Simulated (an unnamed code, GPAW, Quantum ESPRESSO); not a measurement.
# Bands by layer and vacuum level of monolayer Al2O3, part 2 of 8

Aim: the bands that angle-resolved photoemission would see on monolayer Al2O3, and the vacuum level.

unnamed code, Quantum ESPRESSO 7.5 and GPAW 26.7.0; DFT, LDA, plane-wave PAW, default files, scalar-relativistic (the session's first sound run).

So far, gap on the k-mesh (eV): step 2 (the crystal that the slab is cut from) 4.76.

## Step 4: Layer-resolved bands, DOS and potential

The main run: bands along the zone's path, the projected DOS and the planar potential.

Contents of input.yaml:

```yaml
crystal:
  lattice:
    - [2.8843249482, 0.0, 0.0]
    - [-1.4421624741, 2.4978986779, 0.0]
    - [0.0, 0.0, 19.1514369887]
  atoms:
    - { symbol: O, position: [0.3333333333, 0.6666666667, 0.6049695548] }
    - { symbol: Al, position: [0.0, 0.0, 0.571326808] }
    - { symbol: O, position: [0.6666666667, 0.3333333333, 0.5] }
    - { symbol: Al, position: [0.0, 0.0, 0.428673192] }
    - { symbol: O, position: [0.3333333333, 0.6666666667, 0.3950304452] }
kpoints:
  mp_grid: { grid: [12, 12, 1] }
scf:
  occupations: { method: fermi_dirac, width: 0.02 }
  n_extra_bands: 8
hamiltonian:
  xc: lda
  pseudopotentials: { kind: paw }
output:
  forces: true
  write_potential: true
  volumetric_format: []
  efg: { contact_densities: true }
  dos:
    projected: true
    de: 0.05
    e_range: [-30, 12]
    method: { smearing: { sigma: 0.12, scheme: gaussian } }
  eigenstates:
    kpoints:
      - [0.33333333, 0.33333333, 0.0]
      - [0.31666667, 0.31666667, 0.0]
      - [0.3, 0.3, 0.0]
      - [0.28333333, 0.28333333, 0.0]
      - [0.26666667, 0.26666667, 0.0]
      - [0.25, 0.25, 0.0]
      # [... 40 more points ...]
      - [0.36666667, 0.26666667, 0.0]
      - [0.35, 0.3, 0.0]
    e_range: [-8.0, 6.0]
    unfold:
      supercell_matrix: [[1, 0, 0], [0, 1, 0], [0, 0, 1]]
      layers:
        axis: 3
        edges: [0.186169, 0.429309, 0.465721, 0.534279, 0.570691, 0.813831]
```

The run is started by

```bash
> dft run input.yaml --threads 4 --pin off --max-ram 12288MiB --backend cpu --events-out ev --progress --plain --runs-dir out
```

Numbers of over 12 decimals in the logs are rounded to 6 here.

Log:

```text
[...]
Crystal: 5 atoms, lattice volume = 137.981 Å³
Basis set: ecut = 420 eV, 2717 PW (Γ)
Bands: 20, of which v1, the nominal top of the filled ones, is band 12 counted from 1 (11 counted from 0)
Symmetry: 12 space group operations
[...]
k-points: 19 of 144 (time reversal used)
[...]
SCF iter   1: F=—  HF=-2698.552324 eV  |F-HF|=—  |Δ(HF+E_count)|=         —  Δρ=9.31e-3  dr2=1.14e-1  ethr=1.77e-3  ⟨swp⟩=9.7  Hψ=2778  notcnv=0  defer=2
[...]
SCF iter   7: F=-2698.516831 eV  HF=-2698.516831 eV  |F-HF|=1.60e-8  |Δ(HF+E_count)|=   5.14e-6  Δρ=7.11e-6  dr2=2.95e-8  ethr=4.17e-10  ⟨swp⟩=21.3  Hψ=3889  notcnv=0
SCF 1 converged in 7 iterations: F = -2698.516831 eV  dr2 = 2.95e-8
[...]
SCF converged after 7 iterations
Free energy (F): -2698.516831 eV
[...]
Internal energy: -2698.516831 eV  (E = F + TS)
E sigma→0 (E₀):  -2698.516831 eV
Fermi energy:    -1.117199 eV
[...]
--- Forces (eV/Å), atoms counted from 1 ---
  atom   1  O      0.00000000     0.00000000     0.04277624
  atom   2  Al     0.00000000    -0.00000000     0.07785403
  atom   3  O      0.00000000    -0.00000000     0.00000000
  atom   4  Al     0.00000000    -0.00000000    -0.07785403
  atom   5  O      0.00000000     0.00000000    -0.04277624
  max |Σ_I F_I| component: 5.18e-16 eV/Å
[...]
atom   1  O  V_zz =    -4.852446   η = 0.0000   by run symmetry: allowed
            electrostatic potential = -613.296528 V   contact ρ = 2122.190001 e/Å³
  atom   2  Al V_zz =    +3.690103   η = 0.0000   by run symmetry: allowed
            electrostatic potential = -1219.704445 V   contact ρ = 9979.368615 e/Å³
  atom   3  O  V_zz =    -1.883864   η = 0.0000   by run symmetry: allowed
            electrostatic potential = -612.339375 V   contact ρ = 2124.366322 e/Å³
  atom   4  Al V_zz =    +3.690103   η = 0.0000   by run symmetry: allowed
            electrostatic potential = -1219.704445 V   contact ρ = 9979.368615 e/Å³
  atom   5  O  V_zz =    -4.852446   η = 0.0000   by run symmetry: allowed
            electrostatic potential = -613.296528 V   contact ρ = 2122.190001 e/Å³
--- Band table (eV; the first three rows and the last of 19) ---
  k-point 0: bands = [... 8 lower, -4.9979, -4.2678, -4.2678, -3.8652, 1.2927, 3.6709, 3.8961, 4.8793, ... 4 higher]
  k-point 1: bands = [... 8 lower, -5.0502, -4.5052, -4.2848, -3.7150, 1.7026, 3.8601, 4.1191, 5.0762, ... 4 higher]
  k-point 2: bands = [... 8 lower, -5.1901, -4.6509, -4.3468, -3.5884, 2.6052, 4.3513, 4.6322, 5.6336, ... 4 higher]
  k-point 18: bands = [... 8 lower, -6.4839, -4.8820, -4.7352, -3.5933, 5.8406, 6.1361, 7.3429, 8.5892, ... 4 higher]
```

Elapsed: 6.2 s, on 4 threads of Arm Neoverse V1, shared host; peak memory 0.39 GiB; 23 s of CPU time.

Numbers from this step:

```
free energy                                                         : -2698.5168 eV
share of occupied states in no projected shell                      : 0.0088 of the occupied states in the window
upper vacuum level less the lowest empty level (Kohn–Sham affinity) : 3.666 eV
```

A(k,E), total over k along the path and E. Zero: valence-band maximum.

Ten even steps from '0' (0.0 eV⁻¹) to '9' (4.4 eV⁻¹), each cell a mean:
```
000002102531013540001122220000
000000120025553100222111000000
000000012000000012000000000000
000000001200000210000000000000
000000000030002100000000000000
000000000002320000000000000000
000000000000000000000000000000
000000000000000000000000000000
000000000000000000000000000000
000000000000000000000000000000
000000000000000000000000000000
000000000000000000000000000000
000000000000000000000000000000
333333333333333333331000023333
023333334457775444556666643210
630001333456775542112333321246
013443356698889854333334345200
123236435532123364345665420221
211553333200000223521001244112
355100331000000012032000002653
643333310000000001201233333346
110134333333333333340000000001
```
Columns: k along the path (Å⁻¹) from 0 to 3.44; rows upwards: E (eV) from -5.23 to 8.17.

A(k,E), top over k along the path and E. Zero: valence-band maximum.

Ten even steps from '_' (0.00 eV⁻¹) to '@' (1.79 eV⁻¹), each cell a mean:
```
________________::++--..____::++==__________________________
____________________--++++++--..____________________________
____________________________________________________________
____________________________________________________________
____________________..______..______________________________
______________________......________________________________
____________________________________________________________
____________________________________________________________
____________________________________________________________
____________________________________________________________
____________________________________________________________
____________________________________________________________
____________________________________________________________
::::::::::::::::::::::::::::::::::::::::..________..::::::::
__..::::::::::::::::::::--::::::::::--==++++++++++--::::..__
==::______..::::::--==##%%##====--::..........::::::__..--==
____::----::--++**##@@%%##%%@@%%++====--------------==::____
__::::..::++----++++::..__..::--**==----======----::__::::__
::..__====::::--::..__________....--++::________..----____::
==++++..____--::__________________..__::..__________..++++==
==::::::::::..______________________..__..::::::::::::::::==
..______..::........................::::__________________..
```
Columns: k along the path (Å⁻¹) from 0 to 3.44; rows upwards: E (eV) from -5.23 to 8.17.

A(k,E), middle over k along the path and E. Zero: valence-band maximum.

Ten even steps from '_' (0.00 eV⁻¹) to '@' (1.95 eV⁻¹), each cell a mean:
```
__________==::____....______....________..::----==--________
____________::::______......______..--==--::....____________
______________..::______________..--________________________
________________..::__________::::__________________________
__________________..--______--..____________________________
______________________------________________________________
____________________________________________________________
____________________________________________________________
____________________________________________________________
____________________________________________________________
____________________________________________________________
____________________________________________________________
____________________________________________________________
........::::::::::::::::::::::::::::::..__________..........
__........::::::++++##@@@@@@##++========----::::::::....____
--::______..----::::::......::--::......::--------::__..::--
____..::--..__......::------::::::..__________....::==..____
__..::....::..__..::::..____::......::----====--::..__::..__
..____::::..__..::::__________::::..::..________..--..____..
__..::______..--::______________..::__....__________::::..__
==--::::..::==..__________________..--____............::====
______..--==::::::::::::::::::::::::::==____________________
```
Columns: k along the path (Å⁻¹) from 0 to 3.44; rows upwards: E (eV) from -5.23 to 8.17.

Peaks of A(k,E) at the labelled points: for each region the eleven nearest the zero at most, each over 6 % of that point's highest, and the highest may be left out; weight and spread sum the levels within three half widths or 0.3 eV, so near peaks share levels. Peaks of the spectral function, the first 40 of 64 rows:

```csv
point,weight on,E (eV),A (1/eV),weight near the peak,rms spread of levels (eV)
K,total,-4.33,4.855,2,0.09
K,total,-4.15,5.088,3,0.166
K,total,-3.93,4.616,2,0.114
K,total,-2.89,4.029,1,0
K,total,-1.29,4.959,2,0.073
K,total,-1.15,4.944,2,0.073
K,total,-0.01,4.013,1,0
K,top,-4.15,2.084,0.998,0.136
K,top,-3.93,2.05,0.915,0.114
K,top,-2.89,1.286,0.319,0
K,top,-1.15,1.826,0.61,0.069
K,top,-0.01,1.412,0.352,0
K,middle,-4.33,2.691,0.682,0.019
K,middle,-2.89,1.33,0.333,0
K,middle,-1.29,1.835,0.476,0.029
K,middle,-0.01,0.885,0.22,0
Γ,total,-4.99,3.977,1,0
Γ,total,-2.11,4.402,1,0
Γ,total,-1.69,8.725,4,0.143
Γ,total,-1.41,8.705,4,0.143
Γ,total,-0.69,8.157,2,0
Γ,total,-0.27,4.305,1,0
Γ,total,4.87,3.935,1,0
Γ,total,7.27,4.409,2,0.113
Γ,total,7.49,4.407,2,0.113
Γ,top,-4.99,0.618,0.155,0
Γ,top,-2.11,1.682,0.385,0
Γ,top,-1.69,3.017,1.622,0.14
Γ,top,-1.41,4.007,1.622,0.14
Γ,top,-0.69,1.213,0.28,0
Γ,top,-0.27,1.337,0.321,0
Γ,top,4.87,0.657,0.166,0
Γ,top,7.27,1.852,0.779,0.112
Γ,top,7.47,1.57,0.779,0.112
Γ,middle,-4.99,1.481,0.373,0
Γ,middle,-2.11,0.376,0.071,0
Γ,middle,-1.69,2.064,0.513,0.024
Γ,middle,-0.69,5.281,1.333,0
Γ,middle,-0.29,1.175,0.245,0
Γ,middle,4.87,1.899,0.484,0
```

The DOS has structure finer than the step of the table below, so its rows give means over 1 eV, whole bins alone (the curve runs from -20.5 to 11.6 eV). Peaks (eV: height): total -16.1: 6.97, -2.9: 5.09, -2.1: 5.49, -0.8: 5.07; O 2p -4.4: 3.15, -2.9: 4.29, -2.1: 4.96, -0.8: 4.84; Al 3p 8.5: 0.852, 9.2: 1.76, 9.9: 0.906, 10.9: 2.06; Al 3s -5.8: 0.517, 9.1: 1.11, 9.7: 1.11, 10.6: 0.793; O 2s -16.1: 6.10.

DOS against E, zero at the valence-band maximum; means over each step; values in states/eV/cell:

```csv
E (eV),total,O 2p,Al 3p,Al 3s,O 2s
-19,0.110,0.00143,0.0156,0.0317,0.0606
-18,0.720,0.0114,0.189,0.103,0.416
-17,2.27,0.0329,0.507,0.139,1.59
-16,2.90,0.0154,0.375,0.0465,2.45
-15,0,0,0,0,0
-14,0,0,0,0,0
-13,0,0,0,0,0
-12,0,0,0,0,0
-11,0,0,0,0,0
-10,0,0,0,0,0
-9,0,0,0,0,0
-8,0,0,0,0,0
-7,8.3e-5,6.0e-5,4.5e-6,1.5e-5,0
-6,1.69,1.20,0.167,0.263,0.0439
-5,1.85,1.35,0.202,0.184,0.104
-4,2.17,1.66,0.307,0.0969,0.0786
-3,3.05,2.55,0.341,0.0798,0.0556
-2,3.81,3.44,0.235,0.0324,0.0545
-1,3.41,3.26,0.0644,0.0102,0.0224
0,2.02,1.96,0.0216,0.00341,0.00874
1,0,0,0,0,0
2,0,0,0,0,0
3,0,0,0,0,0
4,0,0,0,0,0
5,0.0948,0.0114,0.00795,0.0374,0.0289
6,0.169,0.0313,0.0256,0.0497,0.0456
7,0.438,0.0895,0.114,0.0977,0.0867
8,1.61,0.276,0.611,0.287,0.199
9,2.70,0.243,0.986,0.533,0.263
10,2.30,0.141,0.513,0.500,0.116
11,3.08,0.192,1.04,0.327,0.0873
```

Simulated valence spectra by photon energy, shown to 13 eV, since a deeper line would dwarf them at some energies; the 100 % can be that line's tail at the edge; this run's widths, added to any smearing of the DOS itself: Gaussian 0.6 eV, Lorentzian 0.05 eV plus 0.05 an eV of depth. Table of intensity by binding energy, zero at the valence-band maximum; values in % of the maximum within 13 eV:

```csv
binding energy (eV),21.2 eV,150 eV,900 eV,1486.7 eV,9251.7 eV
-1.0,1.40,1.52,1.97,2.19,1.54
-0.5,7.91,8.01,7.93,7.67,2.99
0.0,56.7,56.7,52.6,48.8,13.9
0.5,96.2,96.4,91.1,85.5,27.1
1.0,86.4,86.2,83.1,78.5,26.0
1.5,71.3,72.4,70.9,68.2,25.3
2.0,93.4,96.7,98.7,97.8,43.6
2.5,81.6,85.3,93.0,95.3,50.7
3.0,68.5,72.3,84.0,89.1,55.5
3.5,42.7,46.1,60.1,67.5,51.2
4.0,41.1,45.2,63.0,72.5,58.5
4.5,39.3,43.7,65.9,77.9,67.5
5.0,36.9,42.1,72.2,89.8,89.6
5.5,41.1,45.9,76.4,95.4,99.8
6.0,28.4,31.4,53.2,67.3,74.0
6.5,8.59,9.70,17.3,22.1,24.4
7.0,2.60,3.14,6.23,8.09,8.73
7.5,1.36,1.82,4.15,5.50,5.93
8.0,0.891,1.34,3.53,4.78,5.20
8.5,0.644,1.11,3.36,4.63,5.09
9.0,0.493,1.01,3.41,4.77,5.30
9.5,0.393,0.965,3.63,5.13,5.74
10.0,0.321,0.973,3.99,5.69,6.41
10.5,0.269,1.02,4.51,6.47,7.32
11.0,0.229,1.12,5.23,7.53,8.56
11.5,-,1.27,6.22,8.98,10.2
12.0,-,1.50,7.59,11.0,12.6
12.5,-,1.83,9.55,13.9,15.9
```

Maxima picked by a test of local sharpness, so broad peaks and shoulders can be missing; peaks within 0.45 eV of a curve's cut are left out. Valence peaks, by row:

```csv
photon energy (eV),binding energy (eV),height (% of the maximum within 13 eV),main shell,its share (%)
21.2,5.479,41.21,O 2p,98.62
21.2,4.229,41.97,O 2p,99.19
21.2,2.029,93.85,O 2p,99.77
21.2,0.6788,100,O 2p,99.93
150,16.33,76.02,O 2s,96.32
150,5.479,46.06,O 2p,85.72
150,4.229,46.34,O 2p,88.39
150,2.029,97.21,O 2p,96.14
150,0.6788,100,O 2p,98.37
900,16.28,423.1,O 2s,97.77
900,5.429,76.87,O 2p,46.03
900,4.329,66.22,O 2p,54.06
900,2.079,100,O 2p,80.48
900,0.6788,95.35,O 2p,91.01
1487,16.28,616.1,O 2s,97.89
1487,5.429,95.9,Al 3s,33.14
1487,2.129,100,O 2p,70.98
1487,0.6788,89.86,O 2p,86.14
9252,16.28,705.5,O 2s,97.7
9252,5.529,100,Al 3s,62.17
9252,3.029,55.67,O 2s,44.08
9252,0.7288,29.24,O 2p,49.17
```

From the valence-band maximum. Planar mean, electrostatic potential against z:

```csv
z (Å),"planar mean, electrostatic potential (eV)"
0,8.55
1,8.55
2,8.55
3,8.55
4,8.55
5,8.54
6,8.42
7,3.27
8,-8.18
9,-2.32
10,-2.83
11,-6.23
12,-0.224
13,8.33
14,8.54
15,8.55
16,8.55
17,8.55
18,8.55
19,8.55
```

The intensity has structure finer than the step of the table below, so its rows give means over 1 eV, whole bins alone (the curve runs from -20.5 to 1.45 eV). Peaks (eV: height): O K -2.1: 93.5, -0.7: 99.7; O K, E along x -2.1: 111; O K, E along y -2.1: 111; O K, E along z -5.1: 43.5, -0.5: 199; Al K-beta -16.7: 100.0, -2.8: 92.4.

Shapes are the site's partial DOS without matrix elements, which overweights lines from ligand s bands. The intensity by emission energy less the core level's binding energy, zero at the valence-band maximum; means over each step; 7 of 9 lines; values in % of the unpolarised maximum:

```csv
emission energy less the core level's binding energy (eV),O K,"O K, E along x","O K, E along y","O K, E along z",Al K-beta,"Al K-beta, E along x","Al K-beta, E along y"
-19,0.188,0.124,0.124,0.315,20.9,25.6,25.6
-18,0.402,0.214,0.214,0.776,52.7,66.3,66.3
-17,0.649,0.284,0.284,1.38,91.5,114,114
-16,0.479,0.244,0.244,0.949,74.9,81.5,81.5
-15,0.235,0.186,0.186,0.332,24.8,25.4,25.4
-14,0.203,0.197,0.197,0.216,9.32,10.1,10.1
-13,0.227,0.236,0.236,0.209,5.08,5.59,5.59
-12,0.277,0.297,0.297,0.236,3.44,3.77,3.77
-11,0.358,0.391,0.391,0.291,2.73,2.94,2.94
-10,0.493,0.546,0.546,0.387,2.53,2.65,2.65
-9,0.745,0.835,0.835,0.564,2.81,2.85,2.85
-8,1.33,1.52,1.52,0.961,4.00,3.92,3.92
-7,4.11,4.89,4.89,2.54,9.40,8.86,8.86
-6,27.5,32.5,32.5,17.6,41.4,41.5,41.5
-5,38.8,39.4,39.4,37.7,63.8,59.2,59.2
-4,42.0,54.4,54.4,17.3,73.0,62.7,62.7
-3,65.9,77.9,77.9,42.0,84.1,72.8,72.8
-2,86.0,102,102,55.0,64.7,61.1,61.1
-1,85.6,69.6,69.6,118,25.7,21.1,21.1
0,54.7,19.6,19.6,125,10.9,7.72,7.72
```

Sums over each group's atoms; left-over states aren't shared out by site. Site centres, by row:

```csv
group,element,shell,occupied states,centre of occupied part (eV),centre up to the window's top (eV)
layer 1,O,2s,1.603,-15.67,-11.97
layer 1,O,2p,5.213,-2.413,-1.842
layer 2,Al,3s,0.4946,-8.845,3.104
layer 2,Al,3p,1.212,-9.541,1.713
layer 3,O,2s,1.675,-15.59,-12.29
layer 3,O,2p,5.051,-2.799,-1.782
inner group,Al,3s,0.4946,-8.845,3.104
inner group,Al,3p,1.212,-9.541,1.713
other layers,O,2s,1.603,-15.67,-11.97
other layers,O,2p,5.213,-2.413,-1.842
```

[end of part 2 of 8]

[Logs are printed without paths, hosts, clocks, repeated set-up lines and the standing remarks that a program may print on its own settings, such as how far it seeks lower states.]

[Hosts, paths, dates, database ids (printed as entryN), source tags and the programs' standing remarks are cut or masked in the printed files.]

[Maps of the electrostatic potential energy from the unnamed code leave out the sawtooth potential of an applied field or a dipole correction, so their vacuum need not be flat; work functions include it.]
